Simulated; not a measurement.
# VSe2 (model structure): convergence and level of theory in optics, part 2 of 2

How far do the settings move the optical read-outs of VSe2 (model structure)? The structure is a model built here, which may or may not match a known phase.

DFT, PBE, plane-wave PAW, default files, scalar-relativistic, independent-particle optical response without local fields.

So far. Step 4 (Functional r2SCAN): The strongest peak goes from 10.1 to 10.8 eV, at 2.2 times the base run's time. Step 5 (Uniaxial strain, x -4.0 %): The strongest peak goes from 10.1 to 10.3 eV, at 2.4 times the base run's time.

### 6. One more variant (continued)

The absorbance of the free sheet has structure finer than the step of the table below, so its rows give means over 0.5 eV, whole bins alone (the curve runs from 0.3 to 12 eV). Peaks (eV: height): sound run 1.35: 12.4, 3.60: 15.3, 4.45: 13.8, 10.15: 16.4; this run 1.65: 7.48, 5.15: 16.0, 6.10: 14.0, 7.20: 11.0, 8.05: 11.4, 11.80: 7.68.

The runs together. The absorbance of the free sheet by photon energy; means over each step:

| photon energy (eV) | sound run (%) | this run (%) |
| --- | --- | --- |
| 1.0 | 7.58 | 1.68 |
| 1.5 | 9.53 | 5.81 |
| 2.0 | 5.03 | 5.07 |
| 2.5 | 7.69 | 2.09 |
| 3.0 | 9.46 | 2.79 |
| 3.5 | 14.0 | 2.58 |
| 4.0 | 12.5 | 3.46 |
| 4.5 | 13.1 | 10.5 |
| 5.0 | 10.3 | 14.4 |
| 5.5 | 6.09 | 11.3 |
| 6.0 | 4.95 | 12.6 |
| 6.5 | 4.72 | 12.4 |
| 7.0 | 3.92 | 10.1 |
| 7.5 | 6.28 | 9.34 |
| 8.0 | 9.97 | 10.5 |
| 8.5 | 10.6 | 5.77 |
| 9.0 | 13.2 | 2.80 |
| 9.5 | 14.1 | 1.99 |
| 10.0 | 15.4 | 0.837 |
| 10.5 | 13.6 | 0.616 |
| 11.0 | 9.86 | 2.33 |
| 11.5 | 9.72 | 5.11 |

### 7. Functional LDA

Another local or semilocal functional on the same cell shows how much of the result is the choice of functional.

This step: DFT, LDA, plane-wave PAW, default files, scalar-relativistic, independent-particle optical response without local fields.

input.yaml

```yaml
crystal:
  lattice:
    - [3.3440551784, 0.0, 0.0]
    - [-1.6720275892, 2.8960367362, 0.0]
    - [0.0, 0.0, 18.15]
  atoms:
    - { symbol: Se, position: [0.0, 0.0, 0.5868425713] }
    - { symbol: Se, position: [0.6666666667, 0.3333333333, 0.4131574287] }
    - { symbol: V, position: [0.3333333333, 0.6666666667, 0.5], spin: 2.0 }
magnetization:
  spin_polarized: true
kpoints:
  mp_grid: { grid: [12, 12, 1] }
scf:
  occupations: { method: fermi_dirac, width: 0.05 }
hamiltonian:
  xc: lda
  pseudopotentials: { kind: paw }
output:
  optics:
    e_range: [0, 12]
    de: 0.05
    sigma: 0.15
    drude_damping: 0.03
    nscf_kmesh: { grid: [21, 21, 1] }
    bands: { spectra_wanted_up_to: 12 }
```

Run with:

```sh
$ dft run input.yaml --threads 4 --pin off --max-ram 8192MiB --backend cpu --events-out ev --progress --plain --runs-dir out
```

Numbers of over 12 decimals in the logs are rounded to 6 here.

The log of the run:

```text
[...]
Crystal: 3 atoms, lattice volume = 175.774 Å³
Basis set: ecut = 420 eV, 3493 PW (Γ)
Bands: 29, of which v1, the nominal top of the filled ones, is band 23 counted from 1 (22 counted from 0)
[...]
k-points: 19 of 144
[...]
SCF 1 converged in 14 iterations: F = -13628.914867 eV  dr2 = 7.33e-14
[...]
SCF converged after 14 iterations
Magnetization: 0.2567 μB (22.6283 up, 22.3717 down)
[...]
Free energy (F): -13628.914867 eV
[...]
Fermi energy:    0.050640 eV
[...]
(head of the table of spectra)
# intraband_term = drude
# n_periodic_directions = 2
[...]
# eps1_interband_at_0_completed(xx yy zz) = 19.532531 19.532531 4.042923
# k_sum = mesh_cells
# eps2_relative_error = 0.0033
# drude_weight_relative_error = 0.0059
# eps1_interband_at_0_relative_error = 0.0135
# f_sum_interband_n_eff(xx yy zz) = 18.087953 18.087953 18.741506
# f_sum_interband_n_eff_momentum_only(xx yy zz) = 15.466685 15.466685 16.103494
# fermi_ev = 0.056562
# fermi_mp_grid = 21 21 1
# fermi_mp_shift = 0 0 0
# occupation_method = fermi_dirac
# smearing_width_ev = 5e-2
# drude_damping_ev = 3e-2
[...]
# drude_plasma_energy_ev(xx yy zz) = 2.163996 2.163996 0.000000
# f_sum_intraband_n_eff(xx yy zz) = 0.596970 0.596970 0.000000
# f_sum_n_eff(xx yy zz) = 18.684923 18.684923 18.741506 of n_electrons = 45.000000
```

Wall time 30 s (4 threads of Intel Xeon 6975P-C (Granite Rapids), shared host); peak memory 2.1 GiB; 1.9 min of CPU time.

Numbers from this step:

| Quantity | Value |
| --- | --- |
| magnetization | 0.2567 μB |
| absolute magnetization | 0.3426 μB |
| site moments | -0.01448, -0.01448, 0.2497 μB |
| strongest absorbance peak | 3.520 eV |
| peak absorbance | 16.75 % |
| spectra valid up to | 17.79 eV |
| program's estimate of the k-sum error in Im epsilon | 0.33 % |
| electrons in the f-sum | 18.68 |

The runs together. Absorbance of the free sheet against photon energy; read off at these points:

| photon energy (eV) | base run (%) | functional LDA (%) |
| --- | --- | --- |
| 0.500 | 3.59 | 2.89 |
| 0.750 | 6.39 | 4.07 |
| 1.000 | 7.05 | 9.61 |
| 1.250 | 10.6 | 12.6 |
| 1.350 | 12.4 | 10.8 |
| 1.500 | 10.2 | 7.72 |
| 1.750 | 5.53 | 5.24 |
| 2.000 | 4.78 | 6.27 |
| 2.250 | 5.75 | 6.22 |
| 2.500 | 8.15 | 8.62 |
| 2.750 | 8.51 | 8.10 |
| 3.000 | 9.34 | 10.3 |
| 3.250 | 10.8 | 11.7 |
| 3.500 | 14.8 | 16.7 |
| 3.600 | 15.3 | 16.1 |
| 3.750 | 14.5 | 13.5 |
| 4.000 | 12.0 | 10.9 |
| 4.250 | 12.3 | 12.7 |
| 4.450 | 13.8 | 14.9 |
| 4.500 | 13.6 | 14.7 |
| 4.750 | 12.1 | 11.3 |
| 5.000 | 9.96 | 8.95 |
| 5.250 | 9.14 | 9.26 |
| 5.500 | 5.77 | 5.63 |
| 5.750 | 4.31 | 4.14 |
| 6.000 | 4.85 | 5.50 |
| 6.250 | 5.58 | 5.55 |
| 6.500 | 4.70 | 4.69 |
| 6.750 | 3.84 | 3.95 |
| 7.000 | 3.88 | 3.67 |
| 7.250 | 4.33 | 4.24 |
| 7.500 | 5.98 | 6.94 |
| 7.750 | 9.21 | 10.5 |
| 8.000 | 10.0 | 9.85 |
| 8.250 | 10.3 | 11.2 |
| 8.500 | 10.3 | 9.87 |
| 8.750 | 11.7 | 11.7 |
| 9.000 | 13.4 | 13.0 |
| 9.250 | 13.6 | 12.4 |
| 9.500 | 14.1 | 14.0 |
| 9.750 | 14.8 | 14.2 |
| 10.000 | 15.4 | 15.3 |
| 10.100 | 16.4 | 15.8 |
| 10.150 | 16.4 | 15.7 |
| 10.250 | 15.8 | 15.0 |
| 10.500 | 13.6 | 13.5 |
| 10.750 | 11.5 | 11.0 |
| 11.000 | 9.60 | 9.42 |
| 11.250 | 9.37 | 8.98 |
| 11.500 | 10.2 | 9.69 |
| 11.750 | 8.54 | 8.61 |
| 12.000 | 7.75 | 7.64 |

The strongest peak, at 10.1 eV before, now lies at 3.52 eV (another peak of like height takes the lead), at about the same cost.

### 8. The ladder

Missteps, static runs and runs along another axis are left out of this table.

Times are for 4 threads of Intel Xeon 6975P-C (Granite Rapids), shared host. The runs compared:

| no. | run | strongest absorbance peak (eV) | time | memory (GiB) |
| --- | --- | --- | --- | --- |
| 1 | spectrum | 10.13 | 29 s | 2.1 |
| 2 | functional r2SCAN | 10.82 | 63 s | 2.7 |
| 3 | uniaxial strain, x -4.0 % | 10.28 | 68 s | 4.7 |
| 4 | functional LDA | 3.520 | 30 s | 2.1 |

### 9. What came out

```
strongest absorbance peak : 10.1 eV
peak absorbance           : 16.5 %
```

What this shows: In the base run the highest peak of the absorbance, the carriers’ rise at the lowest energies apart, is 16.5 % of normally incident light, at 10.13 eV (E ∥ x, up to 12 eV). The carriers' damping of 0.03 eV is typed, not computed; it shapes the response at the lowest energies. The magnetic state comes from one start and need not be the lowest. In the base run the cell is 18.1 Å high, and the in-plane polarisability is (ε − 1) times that height over 4π; a run in another cell uses its own height. The Fermi-Dirac width of 0.05 eV acts as an electron temperature of 580 K in the carriers' term.

[Logs are printed without paths, hosts, clocks, repeated set-up lines and the standing remarks that a program may print on its own settings, such as how far it seeks lower states.]

[Hosts, paths, dates, database ids (printed as entryN), source tags and the programs' standing remarks are cut or masked in the printed files.]
